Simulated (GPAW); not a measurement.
## Near-edge structure at the C K edge of MgCO3 (Magnesite, R-3c)

What does one-electron theory with a core hole give for the C K edge of MgCO3 (Magnesite, R-3c)?

Program: GPAW 26.7.0. Level of theory: X-ray absorption from dipole matrix elements to empty bands, plane-wave PAW LDA. Results are calculated unless marked as measured.

## (1) The starting structure

The structure is trigonal, space group R-3c (No. 167). Conventional cell: a = 4.633 Å, b = 4.633 Å, c = 15.016 Å, α = 90.00°, β = 90.00°, γ = 120.00°. Mg has 6 O at 2.10 Å nearest. O has 1 C at 1.29 Å and 2 Mg at 2.10 Å nearest. C has 3 O at 1.29 Å nearest. Farther neighbours and most contacts between anions are not listed.

## (2) The field without a hole

The ground state comes first: it tells whether the system has a gap, which decides how the excited electron is treated.

scf.py reads:

```python
import numpy as np
from ase import Atoms
from ase.parallel import parprint, paropen
from gpaw import GPAW, PW, FermiDirac, Mixer, MixerDif, setup_paths
from gpaw.test import gen
setup_paths.insert(0, '.')
gen('C', name='nch1s', xcname='LDA', corehole=(1, 0, 0), write_xml=True)
from gpaw.mpi import world
world.barrier()

atoms = Atoms('Mg2O6C2',
    cell=[[2.3165, 1.3374319, 5.00533333],
     [-2.3165, 1.3374319, 5.00533333],
     [0, -2.6748638, 5.00533333]],
    scaled_positions=[[0, 0, 0],
     [0.5, 0.5, 0.5],
     [0.5276, 0.25, 0.9724],
     [0.25, 0.9724, 0.5276],
     [0.9724, 0.5276, 0.25],
     [0.4724, 0.75, 0.0276],
     [0.75, 0.0276, 0.4724],
     [0.0276, 0.4724, 0.75],
     [0.25, 0.25, 0.25],
     [0.75, 0.75, 0.75]],
    pbc=True)
atoms.calc = calc = GPAW(legacy_gpaw=True, mode=PW(500, force_complex_dtype=True), xc='LDA', setups={8: 'nch1s'},
    kpts={'size': (7, 7, 7), 'gamma': True}, occupations=FermiDirac(0.05),
    charge=0, mixer=Mixer(0.1, 5, 50), maxiter=150,
    convergence={'density': 0.0001, 'eigenstates': 1e-6}, txt='scf.txt')
energy = atoms.get_potential_energy() + calc.get_reference_energy()
ef = calc.get_fermi_level()
out = dict(energy=energy, fermi=ef, forces=atoms.get_forces().tolist())
parprint(f'all-electron energy {energy:.4f} eV, Fermi level {ef:.4f} eV')
ev = np.array([[calc.get_eigenvalues(k, s) for k in range(len(calc.get_ibz_k_points()))] for s in range(calc.get_number_of_spins())])
out['homo'], out['lumo'], out['counts'] = ev[ev < ef].max(), ev[ev > ef].min(), sorted(set((ev < ef).sum((0, 2)).tolist()))
out['filled'] = (ev[:, 0] < ef).sum(1).tolist()
import json
with paropen('out.json', 'w') as f:
    json.dump(out, f)
```

Started as:

```bash
$ OMP_NUM_THREADS=1 mpirun -n 2 gpaw python scf.py
```

Numbers of over 12 decimals in the logs are rounded to 6 here.

The program printed:

```text
Input parameters:
  convergence: {density: 0.0001,
                eigenstates: 1e-06}
  kpts: {gamma: True,
         size: (7, 7, 7)}
  maxiter: 150
  mixer: {backend: pulay,
          beta: 0.1,
          method: separate,
          nmaxold: 5,
          weight: 50}
  mode: {ecut: 500.0,
         force_complex_dtype: True,
         name: pw}
  occupations: {fixmagmom: False,
                name: fermi-dirac,
                width: 0.05}
  setups: {8: nch1s}

Initialize ...

[... PAW data sets ...]

Reference energy: -25059.513528  # eV

Spin-paired calculation

[... convergence settings ...]
Symmetries present (total): 1
  [... symmetry matrices ...]

343 k-points: 7 x 7 x 7 Monkhorst-Pack grid
172 k-points in the irreducible part of the Brillouin zone
       k-points in crystal coordinates                weights
   0:     0.00000000    0.00000000    0.00000000          1/343
   1:     0.00000000    0.00000000    0.14285714          2/343
   2:     0.00000000    0.00000000    0.28571429          2/343
   3:     0.00000000    0.00000000    0.42857143          2/343
   4:     0.00000000    0.14285714   -0.42857143          2/343
   5:     0.00000000    0.14285714   -0.28571429          2/343
   6:     0.00000000    0.14285714   -0.14285714          2/343
   7:     0.00000000    0.14285714    0.00000000          2/343
   8:     0.00000000    0.14285714    0.14285714          2/343
   9:     0.00000000    0.14285714    0.28571429          2/343
          ...
 171:     0.42857143    0.42857143    0.42857143          2/343

Wave functions: Plane wave expansion
  Cutoff energy: 500.000 eV
  Number of coefficients (min, max): 2340, 2388
  Pulay-stress correction: 0.000000 eV/Ang^3 (de/decut=0.000000)
  Using FFTW library
  Wavefunction extrapolation:
    Improved wavefunction reuse through dual PAW basis

Occupation numbers: Fermi-Dirac:
  width: 0.0500  # eV

Eigensolver
   Davidson(niter=2)

Densities:
  Coarse grid: 30*30*30 grid
  Fine grid: 60*60*60 grid
  Total Charge: 0.000000

Density mixing:
  Method: separate
  Backend: pulay
  Linear mixing parameter: 0.1
  old densities: 5
  Width of damping distribution: 1.1
  Damping of long wavelength oscillations: 50

[... Hamiltonian set-up ...]
Number of atoms: 10
Number of atomic orbitals: 48
Number of bands in calculation: 43
Number of valence electrons: 64
Bands to converge: occupied

... initialized

Initializing position-dependent things.

Density initialized from atomic densities
Creating initial wave functions:
  43 bands from LCAO basis set

            C

        O      O
             O
            Mg
           O
         O      O

            C

            Mg

Atomic positions and initial magnetic moments

Positions:
   0 Mg     0.000000    0.000000    0.000000    ( 0.0000,  0.0000,  0.0000)
   1 Mg     0.000000    0.000000    7.508000    ( 0.0000,  0.0000,  0.0000)
   2 O      0.643060   -1.561051    8.759333    ( 0.0000,  0.0000,  0.0000)
   3 O     -1.673440    0.223619    8.759333    ( 0.0000,  0.0000,  0.0000)
   4 O      1.030379    1.337432    8.759333    ( 0.0000,  0.0000,  0.0000)
   5 O     -0.643060    1.561051    6.256667    ( 0.0000,  0.0000,  0.0000)
   6 O      1.673440   -0.223619    6.256667    ( 0.0000,  0.0000,  0.0000)
   7 O     -1.030379   -1.337432    6.256667    ( 0.0000,  0.0000,  0.0000)
   8 C      0.000000    0.000000    3.754000    ( 0.0000,  0.0000,  0.0000)
   9 C      0.000000   -0.000000   11.262000    ( 0.0000,  0.0000,  0.0000)

Unit cell:
           periodic     x           y           z      points  spacing
  1. axis:    yes    2.316500    1.337432    5.005333    30     0.1292
  2. axis:    yes   -2.316500    1.337432    5.005333    30     0.1292
  3. axis:    yes    0.000000   -2.674864    5.005333    30     0.1292

  Lengths:   5.675232   5.675232   5.675232
  Angles:   48.180755  48.180755  48.180755

Effective grid spacing dv^(1/3) = 0.1510

iter:   1   -83.719345
iter:   2   -81.359983   -0.73  -0.95
iter:   3   -78.546603   -0.71  -1.05
iter:   4   -78.469400   -1.45  -1.42
iter:   5   -78.437920   -1.89  -1.65
iter:   6   -78.405453   -2.77  -2.17
iter:   7   -78.398319   -3.56  -2.44
iter:   8   -78.398553c  -4.05  -2.99
iter:   9   -78.397961c  -4.37  -3.06
iter:  10   -78.397893c  -5.62  -3.55
iter:  11   -78.397893c  -6.70c -4.00
iter:  12   -78.397896c  -6.14c -4.11c

Converged after 12 iterations.

Dipole moment: (-0.000000, 0.000000, -0.000000) |e|*Ang

Energy contributions relative to reference atoms: (reference = -25059.513528)

Kinetic:        +58.988777
Potential:      -55.374851
External:        +0.000000
XC:             -82.010935
Entropy (-ST):   -0.000000
Local:           -0.000886
SIC:             +0.000000
--------------------------
Free energy:    -78.397896
Extrapolated:   -78.397896

Showing only first 2 kpts
 Kpt  Band  Eigenvalues  Occupancy
  0    30      2.73213    2.00000
  0    31      2.73213    2.00000
  0    32      8.48984    0.00000
  0    33      8.93522    0.00000

  1    30      2.53608    2.00000
  1    31      2.68627    2.00000
  1    32      8.52195    0.00000
  1    33      8.93329    0.00000

Fermi level: 4.37253

Gap: 4.930 eV
Transition (v -> c):
  (s=0, k=12, n=31, [0.00, 0.29, -0.29]) -> (s=0, k=114, n=32, [0.29, 0.29, 0.29])
Direct/indirect transitions are different
Direct gap: 5.600 eV
Transition at: (s=0, k=114, n=31, [0.29, 0.29, 0.29])

Forces in eV/Ang:
  0 Mg   -0.00000   -0.00000    0.00000
  1 Mg    0.00000   -0.00000   -0.00000
  2 O    -0.06147   -0.10647   -0.00000
  3 O    -0.06147    0.10647    0.00000
  4 O     0.12294    0.00000    0.00000
  5 O     0.06147    0.10647    0.00000
  6 O     0.06147   -0.10647   -0.00000
  7 O    -0.12294    0.00000    0.00000
  8 C    -0.00000   -0.00000    0.00000
  9 C     0.00000    0.00000   -0.00000
Scalar-relativistic atomic LDA calculation for C (Carbon, Z=6)
Core hole in 1s state (1s occupation: 2.0)
300 radial gridpoints.
|------------------------------------------------|
|------------------------------------------------|
[... the atom generator's iteration count ...]

Energy contributions:
-------------------------
Kinetic:      +37.233774
XC:            -4.729621
Potential:    -69.944456
-------------------------
Total:        -37.440303

state      eigenvalue         ekin         rmax
-----------------------------------------------
1s^2.0 :    -9.951671    15.733548        0.175
2s^2.0 :    -0.501207     1.649369        1.216
2p^2.0 :    -0.198967     1.233970        1.191
-----------------------------------------------
(units: Bohr and Hartree)

Generating PAW setup
Kinetic energy of the core from tauc = 31.481335
Cutoffs:
rc(s)=1.200
rc(p)=1.200
rc(d)=1.200
rc(vbar)=1.080
rc(comp)=1.200
rc(nct)=1.200

Kinetic energy of the core states: 31.467096
Charge: 0.0
Core electrons: 2.0
Valence electrons: 4.0
Pseudo-core charge: 0.032813
Shape function alpha=6.944
Pseudo-electron charge 4.032078
state    eigenvalue         norm
--------------------------------
2s(2) :    -0.501207     1.045313
*s    :     0.498793
2p(2) :    -0.198967     0.954320
*p    :     0.801033
*d    :     0.000000
--------------------------------

Diagonalizing with gridspacing h=0.050

state   all-electron     PAW
-------------------------------
2s:      -0.501207    -0.501829
2p:      -0.198967    -0.199729
*d:                    0.045938
*f:                    0.074849
-------------------------------
all-electron energy -25137.9114 eV, Fermi level 4.3725 eV
```

The job ended after 3.2 min (2 MPI ranks of Arm Neoverse V2, shared host; peak memory 0.49 GiB).

The mesh shows a gap of 4.93 eV, so the hole is first treated in a charged cell, without the excited electron.

## (3) Spectrum without a core hole, C atom 9

Without a hole the spectrum is the empty density of states of the right symmetry on the absorber, weighted by matrix elements. It needs only the small cell and serves as the baseline. The data set with a hole of occupation 0 only carries the core orbital.

The absorber has 3 O at 1.29 Å (trigonal planar, site symmetry 32).

xas.py reads:

```python
import numpy as np
from ase import Atoms
from ase.parallel import parprint, paropen
from gpaw import GPAW, PW, FermiDirac, Mixer, MixerDif, setup_paths
from gpaw.test import gen
setup_paths.insert(0, '.')
gen('C', name='nch1s', xcname='LDA', corehole=(1, 0, 0), write_xml=True)
from gpaw.mpi import world
world.barrier()

atoms = Atoms('Mg2O6C2',
    cell=[[2.3165, 1.3374319, 5.00533333],
     [-2.3165, 1.3374319, 5.00533333],
     [0, -2.6748638, 5.00533333]],
    scaled_positions=[[0, 0, 0],
     [0.5, 0.5, 0.5],
     [0.5276, 0.25, 0.9724],
     [0.25, 0.9724, 0.5276],
     [0.9724, 0.5276, 0.25],
     [0.4724, 0.75, 0.0276],
     [0.75, 0.0276, 0.4724],
     [0.0276, 0.4724, 0.75],
     [0.25, 0.25, 0.25],
     [0.75, 0.75, 0.75]],
    pbc=True)
atoms.calc = calc = GPAW(legacy_gpaw=True, mode=PW(500, force_complex_dtype=True), xc='LDA', setups={8: 'nch1s'},
    kpts={'size': (7, 7, 7), 'gamma': True}, occupations=FermiDirac(0.02),
    charge=0, mixer=Mixer(0.1, 5, 50), maxiter=150,
    convergence={'density': 0.0001, 'eigenstates': 1e-6}, txt='scf.txt')
energy = atoms.get_potential_energy() + calc.get_reference_energy()
ef = calc.get_fermi_level()
out = dict(energy=energy, fermi=ef, forces=atoms.get_forces().tolist())
parprint(f'all-electron energy {energy:.4f} eV, Fermi level {ef:.4f} eV')
ev = np.array([[calc.get_eigenvalues(k, s) for k in range(len(calc.get_ibz_k_points()))] for s in range(calc.get_number_of_spins())])
out['homo'], out['lumo'], out['counts'] = ev[ev < ef].max(), ev[ev > ef].min(), sorted(set((ev < ef).sum((0, 2)).tolist()))
out['filled'] = (ev[:, 0] < ef).sum(1).tolist()

from ase.units import Ha
from gpaw.xas import dipole_matrix_elements
nb = int(calc.get_number_of_electrons() / 2) + 59
top, nb = nb, nb + 8 + nb // 12
nscf = calc.fixed_density(kpts={'size': (6, 6, 6), 'gamma': True}, nbands=nb,
    convergence={'bands': top, 'eigenstates': 1e-5}, maxiter=60, txt='nscf.txt')
cell = atoms.cell.array
ops = [cell.T @ U.T @ np.linalg.inv(cell.T) for U in nscf.wfs.kd.symmetry.op_scc]
filled = [32]  # bands filled in the ground state, by spin
E = np.arange(-25, 34, 0.1)
fwhm = np.interp(E, [4, 25], [0.9, 3.5])
Y, X, zero, highest = 0, 0, 1e9, 1e9
for spin in range(nscf.get_number_of_spins()):
    wfs = nscf.wfs
    A = dipole_matrix_elements(wfs.setups[8])
    eps = np.zeros((wfs.kd.nibzkpts, nb))
    d = np.zeros((3, A.shape[1], wfs.kd.nibzkpts, nb), complex)
    for kpt in wfs.kpt_u:
        if kpt.s == spin and 8 in kpt.P_ani:
            eps[kpt.k] = kpt.eps_n * Ha
            d[:, :, kpt.k] = (kpt.weight * wfs.nspins / 2) ** 0.5 * np.inner(A, kpt.P_ani[8])
    world.sum(eps)
    world.sum(d)
    T = np.einsum('amkn,bmkn->abkn', d, d.conj()).real
    T = sum(np.einsum('ai,ijkn,bj->abkn', R, T, R) for R in ops) / len(ops)
    empty = np.ones_like(eps, bool) & (np.arange(nb) >= filled[spin])
    zero, highest = min(zero, eps[empty].min()), min(highest, eps[:, top - 1].min())
    lines = [(eps, T, empty)] if spin == 0 else lines + [(eps, T, empty)]
for eps, T, empty in lines:
    f = np.einsum('aakn->akn', T).reshape(3, -1)
    x = eps.ravel() - zero
    w = np.interp(x, E, fwhm) / 2.35482
    g = np.exp(-0.5 * ((E[:, None] - x) / w) ** 2) / (w * (2 * np.pi) ** 0.5)
    Y = Y + (f * empty.ravel()) @ g.T
    X = X + (f * ~empty.ravel()) @ g.T
out.update(E=E.round(2).tolist(), xas=Y.tolist(), xes=X.tolist(), zero=zero, valid=highest - zero, nk=len(eps), nb=nb)
for i in range(0, len(E), 10):
    parprint(f'{E[i]:7.2f}', *(f'{v:10.3e}' for v in Y[:, i]))
import json
with paropen('out.json', 'w') as f:
    json.dump(out, f)
```

Started as:

```bash
$ OMP_NUM_THREADS=1 mpirun -n 2 gpaw python xas.py
```

The program printed:

```text
Input parameters:
  convergence: {density: 0.0001,
                eigenstates: 1e-06}
  kpts: {gamma: True,
         size: (7, 7, 7)}
  maxiter: 150
  mixer: {backend: pulay,
          beta: 0.1,
          method: separate,
          nmaxold: 5,
          weight: 50}
  mode: {ecut: 500.0,
         force_complex_dtype: True,
         name: pw}
  occupations: {fixmagmom: False,
                name: fermi-dirac,
[...]
*p    :     0.801033
*d    :     0.000000
--------------------------------

Diagonalizing with gridspacing h=0.050

state   all-electron     PAW
-------------------------------
2s:      -0.501207    -0.501829
2p:      -0.198967    -0.199729
*d:                    0.045938
*f:                    0.074849
-------------------------------
all-electron energy -25137.9114 eV, Fermi level 4.2225 eV
[...]
32.00  1.166e-04  1.166e-04  3.218e-04
  33.00  1.043e-04  1.043e-04  3.010e-04
[key lines of the parts left out:]
Converged after 12 iterations.
Dipole moment: (-0.000000, 0.000000, 0.000000) |e|*Ang
Free energy:    -78.397896
Fermi level: 4.22252
```

Elapsed: 7.2 min, on 2 MPI ranks; peak memory 0.88 GiB.

The C K spectrum, C atom 9, no core hole (energy from the lowest empty level; intensity scaled to a mean of 1 over the first 20 eV; polarised curves are means over the symmetry-equivalent atoms):

| E (eV) | isotropic | ε ⊥ c | ε ∥ c |
| --- | --- | --- | --- |
| -2.0 | 0.00 | 0.00 | 0.00 |
| -1.4 | 0.00 | 0.00 | 0.00 |
| -0.8 | 0.01 | 0.00 | 0.04 |
| -0.2 | 0.47 | 0.00 | 1.41 |
| 0.4 | 3.12 | 0.00 | 9.36 |
| 1.0 | 3.68 | 0.00 | 11.04 |
| 1.6 | 0.57 | 0.00 | 1.70 |
| 2.2 | 0.03 | 0.01 | 0.05 |
| 2.8 | 0.03 | 0.03 | 0.03 |
| 3.4 | 0.06 | 0.08 | 0.02 |
| 4.0 | 0.08 | 0.12 | 0.02 |
| 4.6 | 0.15 | 0.20 | 0.05 |
| 5.2 | 0.37 | 0.48 | 0.15 |
| 5.8 | 0.48 | 0.61 | 0.20 |
| 6.4 | 0.51 | 0.66 | 0.22 |
| 7.0 | 0.63 | 0.79 | 0.33 |
| 7.6 | 0.73 | 0.87 | 0.44 |
| 8.2 | 0.69 | 0.80 | 0.47 |
| 8.8 | 0.68 | 0.78 | 0.47 |
| 9.4 | 0.81 | 0.96 | 0.52 |
| 10.0 | 1.01 | 1.24 | 0.57 |
| 10.6 | 1.39 | 1.80 | 0.58 |
| 11.2 | 1.98 | 2.68 | 0.59 |
| 11.8 | 2.40 | 3.33 | 0.55 |
| 12.4 | 2.40 | 3.37 | 0.47 |
| 13.0 | 2.17 | 3.05 | 0.42 |
| 13.6 | 1.88 | 2.59 | 0.44 |
| 14.2 | 1.51 | 2.00 | 0.53 |
| 14.8 | 1.16 | 1.43 | 0.63 |
| 15.4 | 0.89 | 1.00 | 0.67 |
| 16.0 | 0.69 | 0.71 | 0.63 |
| 16.6 | 0.53 | 0.53 | 0.54 |
| 17.2 | 0.45 | 0.44 | 0.47 |
| 17.8 | 0.44 | 0.45 | 0.43 |
| 18.4 | 0.49 | 0.52 | 0.42 |
| 19.0 | 0.54 | 0.61 | 0.41 |
| 19.6 | 0.57 | 0.66 | 0.39 |
| 20.2 | 0.56 | 0.66 | 0.36 |
| 20.8 | 0.52 | 0.61 | 0.34 |
| 21.4 | 0.46 | 0.53 | 0.33 |
| 22.0 | 0.41 | 0.47 | 0.31 |
| 22.6 | 0.38 | 0.43 | 0.28 |
| 23.2 | 0.36 | 0.41 | 0.26 |
| 23.8 | 0.37 | 0.43 | 0.23 |
| 24.4 | 0.39 | 0.48 | 0.22 |
| 25.0 | 0.43 | 0.54 | 0.21 |
| 25.6 | 0.47 | 0.60 | 0.22 |
| 26.2 | 0.52 | 0.66 | 0.24 |
| 26.8 | 0.55 | 0.69 | 0.28 |
| 27.4 | 0.56 | 0.68 | 0.31 |
| 28.0 | 0.55 | 0.65 | 0.36 |
| 28.6 | 0.54 | 0.60 | 0.41 |
| 29.2 | 0.52 | 0.54 | 0.47 |
| 29.8 | 0.51 | 0.48 | 0.55 |

Main maxima below 24 eV (height): 0.8 eV (4.32), 12.1 eV (2.45) and 19.8 eV (0.57). A K edge sees empty p states; at this planar three-fold site the curve for the electric vector normal to the plane peaks at 0.8 eV, where it is mainly π* that absorbs: that direction carries over 70 % of the weight there.

The same matrix elements for filled bands give the C K emission of C atom 9 (ground-state approximation; energy from the lowest empty level, largest value 1):

| E (eV) | emission |
| --- | --- |
| -24.00 | 0.14 |
| -23.25 | 0.68 |
| -22.50 | 0.11 |
| -21.75 | 0.00 |
| -21.00 | 0.00 |
| -20.25 | 0.00 |
| -19.50 | 0.00 |
| -18.75 | 0.00 |
| -18.00 | 0.00 |
| -17.25 | 0.00 |
| -16.50 | 0.00 |
| -15.75 | 0.00 |
| -15.00 | 0.00 |
| -14.25 | 0.00 |
| -13.50 | 0.01 |
| -12.75 | 0.03 |
| -12.00 | 0.21 |
| -11.25 | 0.97 |
| -10.50 | 0.64 |
| -9.75 | 0.23 |
| -9.00 | 0.02 |
| -8.25 | 0.02 |
| -7.50 | 0.07 |
| -6.75 | 0.07 |
| -6.00 | 0.03 |
| -5.25 | 0.02 |
| -4.50 | 0.00 |
| -3.75 | 0.00 |
| -3.00 | 0.00 |
| -2.25 | 0.00 |
| -1.50 | 0.00 |
| -0.75 | 0.00 |
| 0.00 | 0.00 |
| 0.75 | 0.00 |
| 1.50 | 0.00 |
| 2.25 | 0.00 |
| 3.00 | 0.00 |

Emission maxima: -23.2 eV (0.69), -11.2 eV (1.00) and -7.0 eV (0.08).

## (4) Reference energy of the cell

The photon energy needs a difference of total energies, so the cell and mesh of the coming hole run are first run without a hole.

This run holds the same structure in another cell (a 5.675 → 4.633 Å, b 5.675 → 4.633 Å, α 48.2 → 90.0°, β 48.2 → 114.1°, γ 48.2 → 120.0°).

scf.py: that of step 2 with these lines changed.

```diff
@@ -11,18 +11,18 @@
 atoms = Atoms('Mg2O6C2',
-    cell=[[2.3165, 1.3374319, 5.00533333],
-     [-2.3165, 1.3374319, 5.00533333],
-     [0, -2.6748638, 5.00533333]],
+    cell=[[-4.633, 0, 0],
+     [2.3165, -4.0122957, 0],
+     [2.3165, 1.3374319, 5.00533333]],
     scaled_positions=[[0, 0, 0],
-     [0.5, 0.5, 0.5],
-     [0.5276, 0.25, 0.9724],
-     [0.25, 0.9724, 0.5276],
-     [0.9724, 0.5276, 0.25],
-     [0.4724, 0.75, 0.0276],
-     [0.75, 0.0276, 0.4724],
-     [0.0276, 0.4724, 0.75],
-     [0.25, 0.25, 0.25],
-     [0.75, 0.75, 0.75]],
+     [0, 0.5, 0.5],
+     [0.2224, 0.9724, 0.75],
+     [0.5, 0.5276, 0.75],
+     [0.7776, 0.25, 0.75],
+     [0.7776, 0.0276, 0.25],
+     [0.5, 0.4724, 0.25],
+     [0.2224, 0.75, 0.25],
+     [0.5, 0.25, 0.75],
+     [0.5, 0.75, 0.25]],
     pbc=True)
 atoms.calc = calc = GPAW(legacy_gpaw=True, mode=PW(500, force_complex_dtype=True), xc='LDA', setups={8: 'nch1s'},
-    kpts={'size': (7, 7, 7), 'gamma': True}, occupations=FermiDirac(0.05),
+    kpts={'size': (5, 5, 5), 'gamma': True}, occupations=FermiDirac(0.02),
     charge=0, mixer=Mixer(0.1, 5, 50), maxiter=150,
```

Started as:

```bash
$ OMP_NUM_THREADS=1 mpirun -n 2 gpaw python scf.py
```

The program printed:

```text
Input parameters:
  convergence: {density: 0.0001,
                eigenstates: 1e-06}
  kpts: {gamma: True,
         size: (5, 5, 5)}
  maxiter: 150
  mixer: {backend: pulay,
          beta: 0.1,
          method: separate,
          nmaxold: 5,
          weight: 50}
  mode: {ecut: 500.0,
         force_complex_dtype: True,
         name: pw}
  occupations: {fixmagmom: False,
                name: fermi-dirac,
[...]
--------------------------------
2s(2) :    -0.501207     1.045313
*s    :     0.498793
2p(2) :    -0.198967     0.954320
*p    :     0.801033
*d    :     0.000000
--------------------------------

Diagonalizing with gridspacing h=0.050

state   all-electron     PAW
-------------------------------
2s:      -0.501207    -0.501829
2p:      -0.198967    -0.199729
*d:                    0.045938
*f:                    0.074849
-------------------------------
all-electron energy -25137.9111 eV, Fermi level 4.2044 eV
[key lines of the parts left out:]
Converged after 12 iterations.
Dipole moment: (0.000000, 0.000000, 0.000000) |e|*Ang
Free energy:    -78.397534
Fermi level: 4.20442
```

The job ended after 54 s (2 MPI ranks; peak memory 0.3 GiB; 1.8 min of CPU time).

Reference energy: -25137.911 eV with the cores included.

(Continued in part 2 of 3.)

[Banner, clock and machine lines of the logs are left out without a mark of their own.]

[Logs are printed without paths, hosts, clocks, repeated set-up lines and the standing remarks that a program may print on its own settings, such as how far it seeks lower states.]

[Hosts, paths, dates, database ids (printed as entryN), source tags and the programs' standing remarks are cut or masked in the printed files.]

[Lists of maxima count a maximum above −3 eV only where it reaches 4 % of the highest in the window and stands out from its surroundings by 2 % of it (1.5 % where it reaches 55 %); shoulders and weaker maxima are passed over, and of the rest the first, up to two pre-edge ones and the few strongest are named.]
